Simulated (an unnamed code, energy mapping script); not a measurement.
# Spin model of EuAl4 from collinear orders, part 2 of 2

Aim: the exchange couplings of EuAl4 from the energies of a few collinear orders, and the ordering temperature that they give.

PBEsol with U = 4.8 eV on Eu f, standard search for lower states, SCF threshold 1e-09 eV; plane waves, collinear spin, no spin–orbit coupling.

So far: Starting point; Probe run; Run 1 (parallel; cell A, 10 atoms).

**4. Parallel start in cell B (10 atoms)**

A new cell needs its own zero of energy.

input.yaml reads:

```yaml
crystal:
  lattice:
    - [-4.3358721, 4.3358721, 0.0]
    - [4.3358721, 4.3358721, 0.0]
    - [2.16793605, -2.16793605, -5.59596076]
  atoms:
    - { symbol: Eu, position: [0.0, 0.0, 0.0], spin: 7.0 }
    - { symbol: Eu, position: [0.5, 0.5, 0.0], spin: 7.0 }
    - { symbol: Al, position: [0.0, 0.25, 0.5] }
    - { symbol: Al, position: [0.5, 0.75, 0.5] }
    - { symbol: Al, position: [0.5, 0.25, 0.5] }
    - { symbol: Al, position: [0.0, 0.75, 0.5] }
    - { symbol: Al, position: [0.38578186, 0.0, 0.77156372] }
    - { symbol: Al, position: [0.88578186, 0.5, 0.77156372] }
    - { symbol: Al, position: [0.61421814, 0.0, 0.22843628] }
    - { symbol: Al, position: [0.11421814, 0.5, 0.22843628] }
magnetization:
  spin_polarized: true
kpoints:
  mp_grid: { grid: [7, 7, 7] }
hamiltonian:
  xc: pbesol
  hubbard: { sites: [{ species: Eu, l: f, u_eff: 4.8 }] }
scf:
  occupations: { method: fermi_dirac, width: 0.1 }
  lower_state_search: standard
  convergence: { dr2_threshold: 1.0e-09 }
output:
  eigenvalues: true
```

Run with:

```console
> dft run input.yaml --threads 2 --pin off --max-ram 5120MiB --backend cpu --events-out ev --progress --plain --runs-dir out
```

Numbers of over 12 decimals in the logs are rounded to 6 here.

What it wrote:

```text
Eu: projections on atomic orbitals take those of the free atom [Kr 4d10] 4f7 5s2 5p6 5d0 6s2, of charge +0.00 (hamiltonian.pseudopotentials.projection_atoms); the dataset's partial waves leave at most 1.0e-3 of an orbital's norm unspanned inside its sphere
Al: projections on atomic orbitals take those of the free atom [Ne] 3s2 3p1, of charge +0.00 (hamiltonian.pseudopotentials.projection_atoms); the dataset's partial waves leave at most 3.3e-8 of an orbital's norm unspanned inside its sphere
Engine: dft, aarch64-unknown-linux-gnu
Pseudopotentials: kind: paw
Pseudopotential: Eu, paw, valence charge 17, recommended cutoff 420 eV (normal), Eu.paw
Pseudopotential: Al, paw, valence charge 3, recommended cutoff 420 eV (normal), Al.paw
Functional definition: PBEsol
  exchange = pbesol_x
  correlation = pbesol_c
Crystal: 10 atoms, lattice volume = 210.406 Å³
Basis set: ecut = 420 eV, 4141 PW (Γ)
Bands: 51, of which v1, the nominal top of the filled ones, is band 29 counted from 1 (28 counted from 0)
Symmetry: 16 space group operations
Space group: I4/mmm (ITA 139), of the structure as read, at distance tolerance 5.9e-5 Å
Magnetic group: BNS 139.531 (UNI 1191), of the structure as read, at distance tolerance 5.9e-5 Å
k-points: 64 of 343
Non-local potential: Eu, projectors of the file, l = 0: 3, l = 1: 2, l = 2: 2, l = 3: 3
Non-local potential: Al, projectors of the file, l = 0: 2, l = 1: 2, l = 2: 1
PAW form: soft (Blöchl's): semilocal exchange-correlation on the pseudo side does not see the compensation charge
PAW frozen core: Eu, regenerated for the run's functional, and the local potential with it (the file was generated under x = pbe(κ = 0.804, μ = 0.219515), c = pbe(β = 0.066725))
PAW frozen core: Al, regenerated for the run's functional, and the local potential with it (the file was generated under x = pbe(κ = 0.804, μ = 0.219515), c = pbe(β = 0.066725))
PAW one-centre angular grid: Eu, 590 points (default); XC on 64 Gauss nodes
PAW one-centre angular grid: Al, 110 points (default); XC on 64 Gauss nodes
Initial density: superposition of atomic densities (chi_scale 0.1, normalization cell)
Initial wavefunctions: pseudopotential atomic-orbital guess
Functional: x = pbesol(κ = 0.804, μ = 0.123457), c = pbesol(β = 0.046)
SCF iter   1: F=—  HF=-21524.842896 eV  |F-HF|=—  |Δ(HF+E_count)|=         —  Δρ=3.10e-2 (↑3.10e-2 ↓2.34e-2)  dr2=2.24e0  dr2_m=8.31e-1  M=13.841 μB ∫|m|=14.074 μB  β_m=0.30  ethr=3.10e-3  ⟨swp⟩=7.2  Hψ=31646  notcnv=0  defer=185
preconditioner: auto → Kerker (q_TF=auto, 2.201 Å⁻¹)  [metal: Δε(μ)=0.012 eV  Ē_g=7.468 eV  σ=0.100 eV  W_gap=0.03  n_scr=28 (ndim 8)  ℏωp=16.6 eV  f_vac=0.000  D(μ)=3.81/eV (n_scr^D=20)]
[...]
the search or the solves at the SCF's close seem to have found levels that the self-consistency loop had missed (the run counts 1). By its estimate they hold under 1e-12 electrons; where the run keeps them, the occupations were computed again with them
SCF converged after 16 iterations (7 of them in the search for the orbital order of the open f shells)
Magnetization: 14.0964 μB (36.0482 up, 21.9518 down)
Absolute magnetization: 14.4879 μB (∫|ρ↑−ρ↓|, with the PAW one-centre terms)
Spin contamination: 0.1572 ħ² per cell (⟨S²⟩ above its minimum at these occupations)
Per-site moments (μB) at R_I (Å): [(6.909312, 1.370220), (6.909312, 1.370220), (-0.017240, 1.092098), (-0.017240, 1.092098), (-0.017240, 1.092098), (-0.017240, 1.092098), (-0.010439, 1.054614), (-0.010439, 1.054614), (-0.010439, 1.054614), (-0.010439, 1.054614)]
Free energy (F): -21527.414612 eV
Harris-Foulkes:  -21527.414612 eV  (|F-HF|=2.98e-10)
Internal energy: -21527.309254 eV  (E = F + TS)
E sigma→0 (E₀):  -21527.361933 eV
Entropy (-TS):   -0.105359 eV (-10.536 meV/atom)
Fermi energy:    8.395883 eV
--- Per-component energies (eV) ---
  E_band       = -24.303168
  E_kinetic    = 883.270410
  E_local      = -4964.367015  (includes V_loc(G=0)·N_el)
  E_nonlocal   = 1043.027731
  E_hartree    = 2081.502447
  E_xc         = -663.991489
  E_vxc        = -634.003337  (∫ρ·V_xc dr)
  E_hubbard    = 0.375876  (on-site DFT+U / exact-exchange correction)
  E_vhub       = -32.574702  (the Hubbard potential's part of the band-sum identity)
  E_paw        = -16217.234777  (= ΣΔE_a)
  E_vpaw       = -482.660288  (= ΣTr[D̂ρ^β])
  E_aug_tail   = -0.000021  (compensation charges beyond the density's cutoff)
  E_ewald      = -3691.219192
  E_core_change = 1.326774  (= ΣΔE_core)
  E_smearing   = -0.105359  (= −TS)
  E_closure    = 0.000000  (closes the sum)
  Σ components = -21527.414612   (vs F -21527.414612, Δ=0.00e0)
--- Band table (eV; the first three rows and the last of 128) ---
  k-point 0 ↑: bands = [... 25 lower, 6.5983, 6.6347, 6.6350, 6.6593, 6.6650, 6.6655, 6.6666, 6.6814, ... 18 higher]
  k-point 1 ↑: bands = [... 25 lower, 6.5983, 6.6639, 6.6650, 6.6686, 6.6725, 6.6728, 6.6801, 6.6803, ... 18 higher]
  k-point 2 ↑: bands = [... 25 lower, 6.5982, 6.6602, 6.6603, 6.6651, 6.6776, 6.6818, 6.7514, 6.7630, ... 18 higher]
  k-point 63 ↓: bands = [... 25 lower, 9.7209, 9.9114, 10.3502, 10.4400, 10.5021, 11.1356, 11.8770, 11.9954, ... 18 higher]
Occupation matrices written to <dir>
Error: SIGTERM received: cancelled ahead of the end of the searches for a lower state and the checks behind the self-consistent cycle: the result that stood is reported, with what was made of it, and may lie above the state on which the run would have ended. A resume of <dir> goes on from the state saved last, or from a result that was left at `state.next`, and makes the searches and checks that nothing else bars: give the resume the same folder of runs
Name the folder of runs with --runs-dir
```

Elapsed: 2.2 min, on 2 threads of Arm Neoverse V2, shared host; peak memory 1.5 GiB.

The run was stopped unfinished when the time set aside for it ran out, so what it printed is not taken as a result.

**5. Parallel start in cell C (10 atoms)**

A new cell needs its own zero of energy.

input.yaml, the sections that differ from step 4:

```yaml
crystal:
  lattice:
    - [0.0, -4.3358721, 0.0]
    - [-4.3358721, 0.0, 0.0]
    - [0.0, 0.0, -11.19192152]
  atoms:
    - { symbol: Eu, position: [0.5, 0.5, 0.5], spin: 7.0 }
    - { symbol: Eu, position: [0.0, 0.0, 0.0], spin: 7.0 }
    - { symbol: Al, position: [0.0, 0.5, 0.25] }
    - { symbol: Al, position: [0.5, 0.0, 0.75] }
    - { symbol: Al, position: [0.5, 0.0, 0.25] }
    - { symbol: Al, position: [0.0, 0.5, 0.75] }
    - { symbol: Al, position: [0.5, 0.5, 0.88578186] }
    - { symbol: Al, position: [0.0, 0.0, 0.38578186] }
    - { symbol: Al, position: [0.5, 0.5, 0.11421814] }
    - { symbol: Al, position: [0.0, 0.0, 0.61421814] }
kpoints:
  mp_grid: { grid: [9, 9, 4] }
# magnetization, hamiltonian, scf, output: as in step 4
```

What it wrote:

```text
Eu: projections on atomic orbitals take those of the free atom [Kr 4d10] 4f7 5s2 5p6 5d0 6s2, of charge +0.00 (hamiltonian.pseudopotentials.projection_atoms); the dataset's partial waves leave at most 1.0e-3 of an orbital's norm unspanned inside its sphere
Al: projections on atomic orbitals take those of the free atom [Ne] 3s2 3p1, of charge +0.00 (hamiltonian.pseudopotentials.projection_atoms); the dataset's partial waves leave at most 3.3e-8 of an orbital's norm unspanned inside its sphere
Engine: dft, aarch64-unknown-linux-gnu
Pseudopotentials: kind: paw
[...]
SCF 2 converged in 18 iterations: F = -21527.420773 eV  dr2 = 5.25e-11
[...]
Following another order of moments beside the converged state, stage 1: an SCF sets out from the point that it leads to. It is the close's own density with some sites' moments turned against the others'
Starting moments: Σ|m| = 13.82 μB on 2 of 10 sites; this step starts from the density that it was given
[...]
the translation (0.5, 0.5, 0.5) carries every atom to within crystal.symmetry.tolerance of an atom of its element with the starting moment reversed, but both spin channels are solved: the dense FFT box has an odd point count along it
```

Run time: 2.3 min. Hardware: 2 threads; peak memory 1.6 GiB.

The run was stopped unfinished when the time set aside for it ran out, so what it printed is not taken as a result.

**6. Order 4: parallel, cell D of 15 atoms**

A new cell needs its own zero of energy.

input.yaml reads:

```yaml
crystal:
  lattice:
    - [4.3358721, -4.3358721, 0.0]
    - [2.16793605, -2.16793605, -5.59596076]
    - [8.6717442, 4.3358721, 0.0]
  atoms:
    - { symbol: Eu, position: [0.0, 0.0, 0.0], spin: 7.0 }
    - { symbol: Eu, position: [0.333333333, 0.0, 0.333333333], spin: 7.0 }
    - { symbol: Eu, position: [0.666666667, 0.0, 0.666666667], spin: 7.0 }
    - { symbol: Al, position: [0.916666667, 0.5, 0.166666667] }
    - { symbol: Al, position: [0.25, 0.5, 0.5] }
    - { symbol: Al, position: [0.583333333, 0.5, 0.833333333] }
    - { symbol: Al, position: [0.416666667, 0.5, 0.166666667] }
    - { symbol: Al, position: [0.75, 0.5, 0.5] }
    - { symbol: Al, position: [0.083333333, 0.5, 0.833333333] }
    - { symbol: Al, position: [0.61421814, 0.77156372, 0.0] }
    - { symbol: Al, position: [0.947551473, 0.77156372, 0.333333333] }
    - { symbol: Al, position: [0.280884807, 0.77156372, 0.666666667] }
    - { symbol: Al, position: [0.38578186, 0.22843628, 0.0] }
    - { symbol: Al, position: [0.719115193, 0.22843628, 0.333333333] }
    - { symbol: Al, position: [0.052448527, 0.22843628, 0.666666667] }
magnetization:
  spin_polarized: true
kpoints:
  mp_grid: { grid: [8, 8, 8] }
hamiltonian:
  xc: pbesol
  hubbard: { sites: [{ species: Eu, l: f, u_eff: 4.8 }] }
scf:
  occupations: { method: fermi_dirac, width: 0.1 }
  lower_state_search: standard
  convergence: { dr2_threshold: 1.0e-09 }
output:
  eigenvalues: true
```

What it wrote:

```text
Eu: projections on atomic orbitals take those of the free atom [Kr 4d10] 4f7 5s2 5p6 5d0 6s2, of charge +0.00 (hamiltonian.pseudopotentials.projection_atoms); the dataset's partial waves leave at most 1.0e-3 of an orbital's norm unspanned inside its sphere
Al: projections on atomic orbitals take those of the free atom [Ne] 3s2 3p1, of charge +0.00 (hamiltonian.pseudopotentials.projection_atoms); the dataset's partial waves leave at most 3.3e-8 of an orbital's norm unspanned inside its sphere
Engine: dft, aarch64-unknown-linux-gnu
Pseudopotentials: kind: paw
[...]
spin=Collinear: Kerker preconditioning applied to the charge; magnetization (m = ρ↑ − ρ↓) channel mixes plain (no charge-response kernel on spin).
SCF iter   2: F=—  HF=-32289.121041 eV  |F-HF|=—  |Δ(HF+E_count)|=    1.37e0  Δρ=1.68e-2 (↑1.68e-2 ↓1.62e-2)  dr2=8.98e-1  dr2_m=5.69e-1  M=20.614 μB ∫|m|=20.940 μB  β_m=0.42  ethr=3.10e-3  ⟨swp⟩=4.3  Hψ=29886  notcnv=0  defer=5
SCF iter   3: F=—  HF=-32289.386726 eV  |F-HF|=—  |Δ(HF+E_count)|=   2.66e-1  Δρ=1.95e-2 (↑1.95e-2 ↓9.91e-3)  dr2=1.50e0  dr2_m=3.16e-1  M=21.005 μB ∫|m|=21.441 μB  β_m=0.54  ethr=1.03e-3  ⟨swp⟩=2.1  Hψ=17434  notcnv=0  defer=5
```

Wall time 2 min (2 threads); peak memory 3.5 GiB.

The run was stopped unfinished when the time set aside for it ran out, so what it printed is not taken as a result.

**7. Mapping onto a Heisenberg model**

Each energy difference is a sum of couplings weighted by the pairs that the order reverses. A few near shells are fitted to the differences by least squares. Energies are those extrapolated to zero occupation width, not the free energies F.

No pair of orders in one cell converged with its signs kept, so no coupling can be fitted.

**8. Outcome**

| Item | Value |
| --- | --- |
| couplings | not obtained |

**Reading.** The runs did not converge or finish, so there are no energies to compare.

3 further runs of the session are left out of this account and of its counts and ranges: runs hit by known faults of a program or its files, repeats, responses too ill-conditioned to give a U, cells squeezed past sense, harmless faults, or fits whose shells could not be counted again from the structure.

[Logs and program files are shortened in this print: banners, set-up blocks, solver, clock and traceback lines can be left out without a mark of their own.]

[Logs are printed without paths, hosts, clocks, repeated set-up lines and the standing remarks that a program may print on its own settings, such as how far it seeks lower states.]

[Hosts, paths, dates, database ids (printed as entryN), source tags and the programs' standing remarks are cut or masked in the printed files.]

[Where a cell is said to come from a database of computed structures, the database is the Materials Project.]
